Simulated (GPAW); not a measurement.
# Ag L₃ ELNES/XANES of TiAg (P4/mmm) from DFT, part 3 of 3

Aim: the dependence of the Ag L₃ near-edge features of TiAg (P4/mmm) on volume.

GPAW 26.7.0; X-ray absorption from dipole matrix elements to empty bands, plane-wave PAW PBE.

So far. Step 4 (Spectrum with XCH, Ag atom 1): The energy difference (zero at 3398 eV) isn't read as a photon energy: for so heavy an absorber the terms left out (core spin–orbit splitting, the hole's spin, the functional's error) amount to tens of eV or more. Step 6 (Spectrum with XCH, Ag atom 1): This run also has another mesh (7×7×7 against 6×6×6), so the 8 % r.m.s. difference can't be laid on the changed setting alone.

### Step 7. Supercell without a hole, the energy reference

Level of this step: plane-wave PAW DFT, PBE, self-consistent field (GPAW).

The cell changes for the next run, so it gets a reference energy of its own.

The cell differs from the one that the last finished run ended in (a 5.667 → 5.726 Å, b 5.667 → 5.726 Å, c 5.667 → 5.726 Å).

Input file scf.py:

```python
import numpy as np
from ase import Atoms
from ase.parallel import parprint, paropen
from gpaw import GPAW, PW, FermiDirac, Mixer, MixerDif, setup_paths
from gpaw.test import gen
setup_paths.insert(0, '.')
gen('Ag', name='nch2p', xcname='PBE', corehole=(2, 1, 0), write_xml=True)
from gpaw.mpi import world
world.barrier()

atoms = Atoms('Ag4Ti4',
    cell=[[2.87268486, 2.87268486, 4.03581537],
     [-2.87268486, 2.87268486, -4.03581537],
     [-2.87268486, 2.87268486, 4.03581537]],
    scaled_positions=[[0, 0, 0],
     [0.5, 0.5, 0],
     [0, 0.5, 0.5],
     [0.5, 0, 0.5],
     [0.5, 0, 0],
     [0, 0.5, 0],
     [0.5, 0.5, 0.5],
     [0, 0, 0.5]],
    pbc=True)
atoms.calc = calc = GPAW(legacy_gpaw=True, mode=PW(430), xc='PBE', setups={0: 'nch2p'},
    kpts={'size': (6, 6, 6), 'gamma': True}, occupations=FermiDirac(0.1),
    charge=0, mixer=Mixer(0.1, 5, 50), maxiter=150,
    convergence={'density': 0.0001}, txt='scf.txt')
energy = atoms.get_potential_energy() + calc.get_reference_energy()
ef = calc.get_fermi_level()
out = dict(energy=energy, fermi=ef, forces=atoms.get_forces().tolist())
parprint(f'all-electron energy {energy:.4f} eV, Fermi level {ef:.4f} eV')
ev = np.array([[calc.get_eigenvalues(k, s) for k in range(len(calc.get_ibz_k_points()))] for s in range(calc.get_number_of_spins())])
out['homo'], out['lumo'], out['counts'] = ev[ev < ef].max(), ev[ev > ef].min(), sorted(set((ev < ef).sum((0, 2)).tolist()))
out['filled'] = (ev[:, 0] < ef).sum(1).tolist()
import json
with paropen('out.json', 'w') as f:
    json.dump(out, f)
```

Launch:

```sh
> OMP_NUM_THREADS=1 mpirun -n 2 gpaw python scf.py
```

Numbers of over 12 decimals in the logs are rounded to 6 here.

Output:

```text
Input parameters:
  convergence: {density: 0.0001}
  kpts: {gamma: True,
         size: (6, 6, 6)}
  maxiter: 150
  mixer: {backend: pulay,
          beta: 0.1,
          method: separate,
          nmaxold: 5,
          weight: 50}
  mode: {ecut: 430.0,
         name: pw}
  occupations: {fixmagmom: False,
                name: fermi-dirac,
                width: 0.1}
  setups: {0: nch2p}
  xc: PBE

Initialize ...

[...]
*s    :     0.838281
4p(6) :    -2.152673     0.097467
5p(0) :    -0.027117     1.000444
4d(10):    -0.273619     0.444645
*d    :     0.726381
--------------------------------

Diagonalizing with gridspacing h=0.050

state   all-electron     PAW
-------------------------------
5s:      -0.161719    -0.161848
4p:      -2.152673    -2.153187
4d:      -0.273619    -0.274436
*f:                    0.069174
-------------------------------
all-electron energy -671324.5047 eV, Fermi level 9.0413 eV
[key lines of the parts left out:]
Converged after 18 iterations.
Dipole moment: (0.000000, -0.000000, 0.000000) |e|*Ang
Free energy:    -37.333086
Fermi level: 9.04126
```

Elapsed: 2 min, on 2 MPI ranks of Arm Neoverse V1, shared host; peak memory 0.31 GiB.

Reference energy: -671324.505 eV with the cores included.

### Step 8. Spectrum with XCH, Ag atom 1

Shorter bonds are expected to push antibonding states and scattering resonances up, and longer ones down; the cell is scaled to test that.

Changed against the first core-hole run: volume scale from 1 to 0.97.

Input file xas.py:

```python
import numpy as np
from ase import Atoms
from ase.parallel import parprint, paropen
from gpaw import GPAW, PW, FermiDirac, Mixer, MixerDif, setup_paths
from gpaw.test import gen
setup_paths.insert(0, '.')
gen('Ag', name='fch2p', xcname='PBE', corehole=(2, 1, 1), write_xml=True)
from gpaw.mpi import world
world.barrier()

atoms = Atoms('Ag4Ti4',
    cell=[[2.87268486, 2.87268486, 4.03581537],
     [-2.87268486, 2.87268486, -4.03581537],
     [-2.87268486, 2.87268486, 4.03581537]],
    scaled_positions=[[0, 0, 0],
     [0.5, 0.5, 0],
     [0, 0.5, 0.5],
     [0.5, 0, 0.5],
     [0.5, 0, 0],
     [0, 0.5, 0],
     [0.5, 0.5, 0.5],
     [0, 0, 0.5]],
    pbc=True)
atoms.calc = calc = GPAW(legacy_gpaw=True, mode=PW(430), xc='PBE', setups={0: 'fch2p'},
    kpts={'size': (6, 6, 6), 'gamma': True}, occupations=FermiDirac(0.1),
    charge=-1, mixer=Mixer(0.1, 5, 50), maxiter=150,
    convergence={'density': 0.0001}, txt='scf.txt')
energy = atoms.get_potential_energy() + calc.get_reference_energy()
ef = calc.get_fermi_level()
out = dict(energy=energy, fermi=ef, forces=atoms.get_forces().tolist())
parprint(f'all-electron energy {energy:.4f} eV, Fermi level {ef:.4f} eV')
ev = np.array([[calc.get_eigenvalues(k, s) for k in range(len(calc.get_ibz_k_points()))] for s in range(calc.get_number_of_spins())])
out['homo'], out['lumo'], out['counts'] = ev[ev < ef].max(), ev[ev > ef].min(), sorted(set((ev < ef).sum((0, 2)).tolist()))
out['filled'] = (ev[:, 0] < ef).sum(1).tolist()

from ase.units import Ha
from gpaw.xas import dipole_matrix_elements
nb = int(calc.get_number_of_electrons() / 2) + 102
top, nb = nb, nb + 8 + nb // 12
nscf = calc.fixed_density(kpts={'size': (6, 6, 6), 'gamma': True}, nbands=nb,
    convergence={'bands': top, 'eigenstates': 1e-5}, maxiter=60, txt='nscf.txt')
cell = atoms.cell.array
ops = [cell.T @ U.T @ np.linalg.inv(cell.T) for U in nscf.wfs.kd.symmetry.op_scc]
E = np.arange(-6, 34, 0.1)
fwhm = np.interp(E, [4, 25], [2.4, 3.5])
Y, X, zero, highest = 0, 0, 1e9, 1e9
for spin in range(nscf.get_number_of_spins()):
    wfs = nscf.wfs
    A = dipole_matrix_elements(wfs.setups[0])
    eps = np.zeros((wfs.kd.nibzkpts, nb))
    d = np.zeros((3, A.shape[1], wfs.kd.nibzkpts, nb), complex)
    for kpt in wfs.kpt_u:
        if kpt.s == spin and 0 in kpt.P_ani:
            eps[kpt.k] = kpt.eps_n * Ha
            d[:, :, kpt.k] = (kpt.weight * wfs.nspins / 2) ** 0.5 * np.inner(A, kpt.P_ani[0])
    world.sum(eps)
    world.sum(d)
    T = np.einsum('amkn,bmkn->abkn', d, d.conj()).real
    T = sum(np.einsum('ai,ijkn,bj->abkn', R, T, R) for R in ops) / len(ops)
    empty = eps > ef
    zero, highest = min(zero, eps[empty].min()), min(highest, eps[:, top - 1].min())
    lines = [(eps, T, empty)] if spin == 0 else lines + [(eps, T, empty)]
for eps, T, empty in lines:
    f = np.einsum('aakn->akn', T).reshape(3, -1)
    x = eps.ravel() - zero
    w = np.interp(x, E, fwhm) / 2.35482
    g = np.exp(-0.5 * ((E[:, None] - x) / w) ** 2) / (w * (2 * np.pi) ** 0.5)
    Y = Y + (f * empty.ravel()) @ g.T
    X = X + (f * ~empty.ravel()) @ g.T
out.update(E=E.round(2).tolist(), xas=Y.tolist(), xes=X.tolist(), zero=zero, valid=highest - zero, nk=len(eps), nb=nb)
for i in range(0, len(E), 10):
    parprint(f'{E[i]:7.2f}', *(f'{v:10.3e}' for v in Y[:, i]))
import json
with paropen('out.json', 'w') as f:
    json.dump(out, f)
```

Launch:

```sh
> OMP_NUM_THREADS=1 mpirun -n 2 gpaw python xas.py
```

Output:

```text
Input parameters:
  charge: -1
  convergence: {density: 0.0001}
  kpts: {gamma: True,
         size: (6, 6, 6)}
  maxiter: 150
  mixer: {backend: pulay,
          beta: 0.1,
          method: separate,
          nmaxold: 5,
          weight: 50}
  mode: {ecut: 430.0,
         name: pw}
  occupations: {fixmagmom: False,
                name: fermi-dirac,
                width: 0.1}
  setups: {0: fch2p}
  xc: PBE

[...]
*d    :     0.236048
--------------------------------

Diagonalizing with gridspacing h=0.050

state   all-electron     PAW
-------------------------------
5s:      -0.469851    -0.470095
4p:      -2.739812    -2.740288
4d:      -0.763952    -0.764808
*f:                   -0.022195
-------------------------------
all-electron energy -667926.6438 eV, Fermi level 9.1514 eV
[...]
32.00  3.094e-06  3.094e-06  2.970e-06
  33.00  3.068e-06  3.068e-06  2.929e-06
[key lines of the parts left out:]
Converged after 17 iterations.
Dipole moment: (0.000000, -0.000000, 0.000000) |e|*Ang
Free energy:    -44.290136
Fermi level: 9.15135
```

Elapsed: 5.1 min, on 2 MPI ranks; peak memory 0.52 GiB; 10 min of CPU time.

| E (eV) | first run | this run |
| --- | --- | --- |
| -2.0 | 0.03 | 0.03 |
| -1.0 | 0.18 | 0.18 |
| 0.0 | 0.55 | 0.55 |
| 1.0 | 0.93 | 0.94 |
| 2.0 | 0.97 | 1.00 |
| 3.0 | 0.69 | 0.72 |
| 4.0 | 0.52 | 0.52 |
| 5.0 | 0.56 | 0.53 |
| 6.0 | 0.73 | 0.69 |
| 7.0 | 0.93 | 0.89 |
| 8.0 | 1.13 | 1.09 |
| 9.0 | 1.28 | 1.27 |
| 10.0 | 1.33 | 1.35 |
| 11.0 | 1.29 | 1.32 |
| 12.0 | 1.21 | 1.24 |
| 13.0 | 1.12 | 1.15 |
| 14.0 | 1.05 | 1.06 |
| 15.0 | 1.02 | 1.00 |
| 16.0 | 1.09 | 1.03 |
| 17.0 | 1.18 | 1.14 |
| 18.0 | 1.15 | 1.17 |
| 19.0 | 1.00 | 1.05 |
| 20.0 | 0.94 | 0.93 |
| 21.0 | 1.08 | 0.98 |
| 22.0 | 1.30 | 1.20 |
| 23.0 | 1.43 | 1.38 |
| 24.0 | 1.42 | 1.41 |
| 25.0 | 1.33 | 1.34 |
| 26.0 | 1.20 | 1.23 |
| 27.0 | 1.07 | 1.09 |
| 28.0 | 0.99 | 0.98 |
| 29.0 | 0.98 | 0.93 |
| 30.0 | 1.01 | 0.95 |
| 31.0 | 1.05 | 1.00 |
| 32.0 | 1.06 | 1.03 |

Against the first run the r.m.s. difference is 4 %. The highest intensity below 24 eV goes from 23.4 eV (1.44) to 23.8 eV (1.42).

The photon energy of the zero moves by +0.08 eV.

### Step 9. Supercell without a hole, the energy reference

The cell changes for the next run, so it gets a reference energy of its own.

The cell differs from the one that the last finished run ended in (a 5.726 → 5.842 Å, b 5.726 → 5.842 Å, c 5.726 → 5.842 Å).

Changes to scf.py since step 7:

```diff
@@ -11,5 +11,5 @@
 atoms = Atoms('Ag4Ti4',
-    cell=[[2.87268486, 2.87268486, 4.03581537],
-     [-2.87268486, 2.87268486, -4.03581537],
-     [-2.87268486, 2.87268486, 4.03581537]],
+    cell=[[2.93073454, 2.93073454, 4.11736896],
+     [-2.93073454, 2.93073454, -4.11736896],
+     [-2.93073454, 2.93073454, 4.11736896]],
     scaled_positions=[[0, 0, 0],
```

Launch:

```sh
> OMP_NUM_THREADS=1 mpirun -n 2 gpaw python scf.py
```

Output:

```text
Input parameters:
  convergence: {density: 0.0001}
  kpts: {gamma: True,
         size: (6, 6, 6)}
  maxiter: 150
  mixer: {backend: pulay,
          beta: 0.1,
          method: separate,
          nmaxold: 5,
          weight: 50}
  mode: {ecut: 430.0,
         name: pw}
  occupations: {fixmagmom: False,
                name: fermi-dirac,
                width: 0.1}
  setups: {0: nch2p}
  xc: PBE

Initialize ...

[...]
*s    :     0.838281
4p(6) :    -2.152673     0.097467
5p(0) :    -0.027117     1.000444
4d(10):    -0.273619     0.444645
*d    :     0.726381
--------------------------------

Diagonalizing with gridspacing h=0.050

state   all-electron     PAW
-------------------------------
5s:      -0.161719    -0.161848
4p:      -2.152673    -2.153187
4d:      -0.273619    -0.274436
*f:                    0.069174
-------------------------------
all-electron energy -671324.5283 eV, Fermi level 8.2818 eV
[key lines of the parts left out:]
Converged after 17 iterations.
Dipole moment: (-0.000000, 0.000000, -0.000000) |e|*Ang
Free energy:    -37.369459
Fermi level: 8.28184
```

Elapsed: 2 min, on 2 MPI ranks; peak memory 0.32 GiB; 3.9 min of CPU time.

Reference energy: -671324.528 eV with the cores included.

### Step 10. Spectrum with XCH, Ag atom 1

Shorter bonds are expected to push antibonding states and scattering resonances up, and longer ones down; the cell is scaled to test that.

Changed against the first core-hole run: volume scale from 1 to 1.03.

Changes to xas.py since step 8:

```diff
@@ -11,5 +11,5 @@
 atoms = Atoms('Ag4Ti4',
-    cell=[[2.87268486, 2.87268486, 4.03581537],
-     [-2.87268486, 2.87268486, -4.03581537],
-     [-2.87268486, 2.87268486, 4.03581537]],
+    cell=[[2.93073454, 2.93073454, 4.11736896],
+     [-2.93073454, 2.93073454, -4.11736896],
+     [-2.93073454, 2.93073454, 4.11736896]],
     scaled_positions=[[0, 0, 0],
@@ -37,3 +37,3 @@
 from gpaw.xas import dipole_matrix_elements
-nb = int(calc.get_number_of_electrons() / 2) + 102
+nb = int(calc.get_number_of_electrons() / 2) + 107
 top, nb = nb, nb + 8 + nb // 12
```

Launch:

```sh
> OMP_NUM_THREADS=1 mpirun -n 2 gpaw python xas.py
```

Output:

```text
Input parameters:
  charge: -1
  convergence: {density: 0.0001}
  kpts: {gamma: True,
         size: (6, 6, 6)}
  maxiter: 150
  mixer: {backend: pulay,
          beta: 0.1,
          method: separate,
          nmaxold: 5,
          weight: 50}
  mode: {ecut: 430.0,
         name: pw}
  occupations: {fixmagmom: False,
                name: fermi-dirac,
                width: 0.1}
  setups: {0: fch2p}
  xc: PBE

[...]
*d    :     0.236048
--------------------------------

Diagonalizing with gridspacing h=0.050

state   all-electron     PAW
-------------------------------
5s:      -0.469851    -0.470095
4p:      -2.739812    -2.740288
4d:      -0.763952    -0.764808
*f:                   -0.022195
-------------------------------
all-electron energy -667926.8254 eV, Fermi level 8.4010 eV
[...]
32.00  3.093e-06  3.093e-06  2.967e-06
  33.00  2.984e-06  2.984e-06  2.891e-06
[key lines of the parts left out:]
Converged after 17 iterations.
Dipole moment: (-0.000000, 0.000000, -0.000000) |e|*Ang
Free energy:    -44.484370
Fermi level: 8.40100
```

Elapsed: 5.5 min, on 2 MPI ranks; peak memory 0.54 GiB.

| E (eV) | first run | this run |
| --- | --- | --- |
| -2.0 | 0.03 | 0.03 |
| -1.0 | 0.18 | 0.18 |
| 0.0 | 0.55 | 0.55 |
| 1.0 | 0.93 | 0.92 |
| 2.0 | 0.97 | 0.93 |
| 3.0 | 0.69 | 0.66 |
| 4.0 | 0.52 | 0.52 |
| 5.0 | 0.56 | 0.59 |
| 6.0 | 0.73 | 0.77 |
| 7.0 | 0.93 | 0.97 |
| 8.0 | 1.13 | 1.15 |
| 9.0 | 1.28 | 1.29 |
| 10.0 | 1.33 | 1.31 |
| 11.0 | 1.29 | 1.25 |
| 12.0 | 1.21 | 1.17 |
| 13.0 | 1.12 | 1.09 |
| 14.0 | 1.05 | 1.04 |
| 15.0 | 1.02 | 1.06 |
| 16.0 | 1.09 | 1.15 |
| 17.0 | 1.18 | 1.20 |
| 18.0 | 1.15 | 1.11 |
| 19.0 | 1.00 | 0.97 |
| 20.0 | 0.94 | 0.99 |
| 21.0 | 1.08 | 1.18 |
| 22.0 | 1.30 | 1.40 |
| 23.0 | 1.43 | 1.47 |
| 24.0 | 1.42 | 1.42 |
| 25.0 | 1.33 | 1.31 |
| 26.0 | 1.20 | 1.17 |
| 27.0 | 1.07 | 1.07 |
| 28.0 | 0.99 | 1.02 |
| 29.0 | 0.98 | 1.03 |
| 30.0 | 1.01 | 1.07 |
| 31.0 | 1.05 | 1.08 |
| 32.0 | 1.06 | 1.07 |

The scaled spectrum changes by 4 % r.m.s. The highest intensity below 24 eV goes from 23.4 eV (1.44) to 23.0 eV (1.47).

The photon energy of the zero moves by -0.07 eV.

### Step 11. The volumes side by side

| volume | nearest distance (Å) | shift of the zero (eV) | maximum 1 (eV above own zero) | maximum 2 (eV above own zero) | maximum 3 (eV above own zero) | maximum 4 (eV above own zero) |
| --- | --- | --- | --- | --- | --- | --- |
| 0.94 | 2.833 | +0.17 | 1.6 | 10.4 | 18.2 | 24.2 |
| 0.97 | 2.863 | +0.08 | 1.6 | 10.2 | 17.6 | 23.8 |
| 1 | 2.892 | +0.00 | 1.6 | 10.0 | 17.4 | 23.4 |
| 1.03 | 2.921 | -0.07 | 1.6 | 9.6 | 17.0 | 23.0 |

The curves, each shifted by its zero's change so that they share one photon-energy axis, counted from the zero at V × 1:

| E (eV) | V × 0.94 | V × 0.97 | V × 1 | V × 1.03 |
| --- | --- | --- | --- | --- |
| -2.0 | 0.02 | 0.02 | 0.03 | 0.03 |
| -1.0 | 0.16 | 0.16 | 0.18 | 0.20 |
| 0.0 | 0.50 | 0.52 | 0.55 | 0.58 |
| 1.0 | 0.91 | 0.91 | 0.93 | 0.93 |
| 2.0 | 1.05 | 1.01 | 0.97 | 0.91 |
| 3.0 | 0.82 | 0.75 | 0.69 | 0.64 |
| 4.0 | 0.55 | 0.53 | 0.52 | 0.52 |
| 5.0 | 0.50 | 0.52 | 0.56 | 0.60 |
| 6.0 | 0.61 | 0.67 | 0.73 | 0.79 |
| 7.0 | 0.80 | 0.87 | 0.93 | 0.98 |
| 8.0 | 1.01 | 1.07 | 1.13 | 1.17 |
| 9.0 | 1.21 | 1.26 | 1.28 | 1.29 |
| 10.0 | 1.35 | 1.35 | 1.33 | 1.31 |
| 11.0 | 1.37 | 1.33 | 1.29 | 1.25 |
| 12.0 | 1.30 | 1.25 | 1.21 | 1.17 |
| 13.0 | 1.20 | 1.16 | 1.12 | 1.09 |
| 14.0 | 1.11 | 1.07 | 1.05 | 1.04 |
| 15.0 | 1.01 | 1.00 | 1.02 | 1.06 |
| 16.0 | 0.97 | 1.03 | 1.09 | 1.16 |
| 17.0 | 1.05 | 1.13 | 1.18 | 1.20 |
| 18.0 | 1.15 | 1.17 | 1.15 | 1.10 |
| 19.0 | 1.12 | 1.06 | 1.00 | 0.97 |
| 20.0 | 0.97 | 0.93 | 0.94 | 1.00 |
| 21.0 | 0.91 | 0.97 | 1.08 | 1.20 |
| 22.0 | 1.03 | 1.18 | 1.30 | 1.41 |
| 23.0 | 1.25 | 1.37 | 1.43 | 1.47 |
| 24.0 | 1.38 | 1.41 | 1.42 | 1.41 |
| 25.0 | 1.36 | 1.35 | 1.33 | 1.30 |
| 26.0 | 1.27 | 1.24 | 1.20 | 1.16 |
| 27.0 | 1.15 | 1.10 | 1.07 | 1.06 |
| 28.0 | 1.02 | 0.99 | 0.99 | 1.02 |
| 29.0 | 0.91 | 0.93 | 0.98 | 1.03 |
| 30.0 | 0.88 | 0.94 | 1.01 | 1.07 |
| 31.0 | 0.92 | 1.00 | 1.05 | 1.08 |
| 32.0 | 0.98 | 1.03 | 1.06 | 1.07 |

### Step 12. Outcome

| Property | Result |
| --- | --- |
| absorber and edge | Ag L₃, atom 1 of the ground-state input (counted from 1) |
| surroundings | 8 Ti at 2.89 Å and 4 Ag at 2.90 Å (cuboctahedral, site symmetry 4/mmm) |
| highest intensity below 24 eV | 23.4 eV above the zero, height 1.44 |

What this shows: From V × 0.94 to V × 1.03 the nearest distance grows by 0.088 Å and the zero moves by -0.25 eV. Above their own zero, the maxima move from 1.6 to 1.6 eV, from 10.4 to 9.6 eV, from 18.2 to 17.0 eV and from 24.2 to 23.0 eV. The meshes differ between volumes, which adds to the changes. The Ag L₃ edge of atom 1, with 8 Ti at 2.89 Å and 4 Ag at 2.90 Å (cuboctahedral, site symmetry 4/mmm), has its highest intensity of the first 24 eV at 23.4 eV above the zero, 1.4 times the mean level of the first 20 eV (Gaussian full width 2.4 eV up to 4 eV, rising linearly to 3.5 eV at 25 eV). Only the L₃ part is meant: spin–orbit coupling of the core level isn't computed and the L₂ copy isn't added. The script folds with a Gaussian, whereas the core hole's own line is a Lorentzian, so the onset is too steep and the first peak too high. The holes are only 5.8 Å apart, so the shape is probably not converged with cell size; no larger cell was run here. Lifetime broadening is put in by hand, and intensities beyond about 20 eV depend on it and on the partial waves. The structure is a published determination, not relaxed.

[Banner, clock and machine lines of the logs are left out without a mark of their own.]

[Logs are printed without paths, hosts, clocks, repeated set-up lines and the standing remarks that a program may print on its own settings, such as how far it seeks lower states.]

[Hosts, paths, dates, database ids (printed as entryN), source tags and the programs' standing remarks are cut or masked in the printed files.]

[Lists of maxima count a maximum above −3 eV only where it reaches 4 % of the highest in the window and stands out from its surroundings by 2 % of it (1.5 % where it reaches 55 %); shoulders and weaker maxima are passed over, and of the rest the first, up to two pre-edge ones and the few strongest are named.]
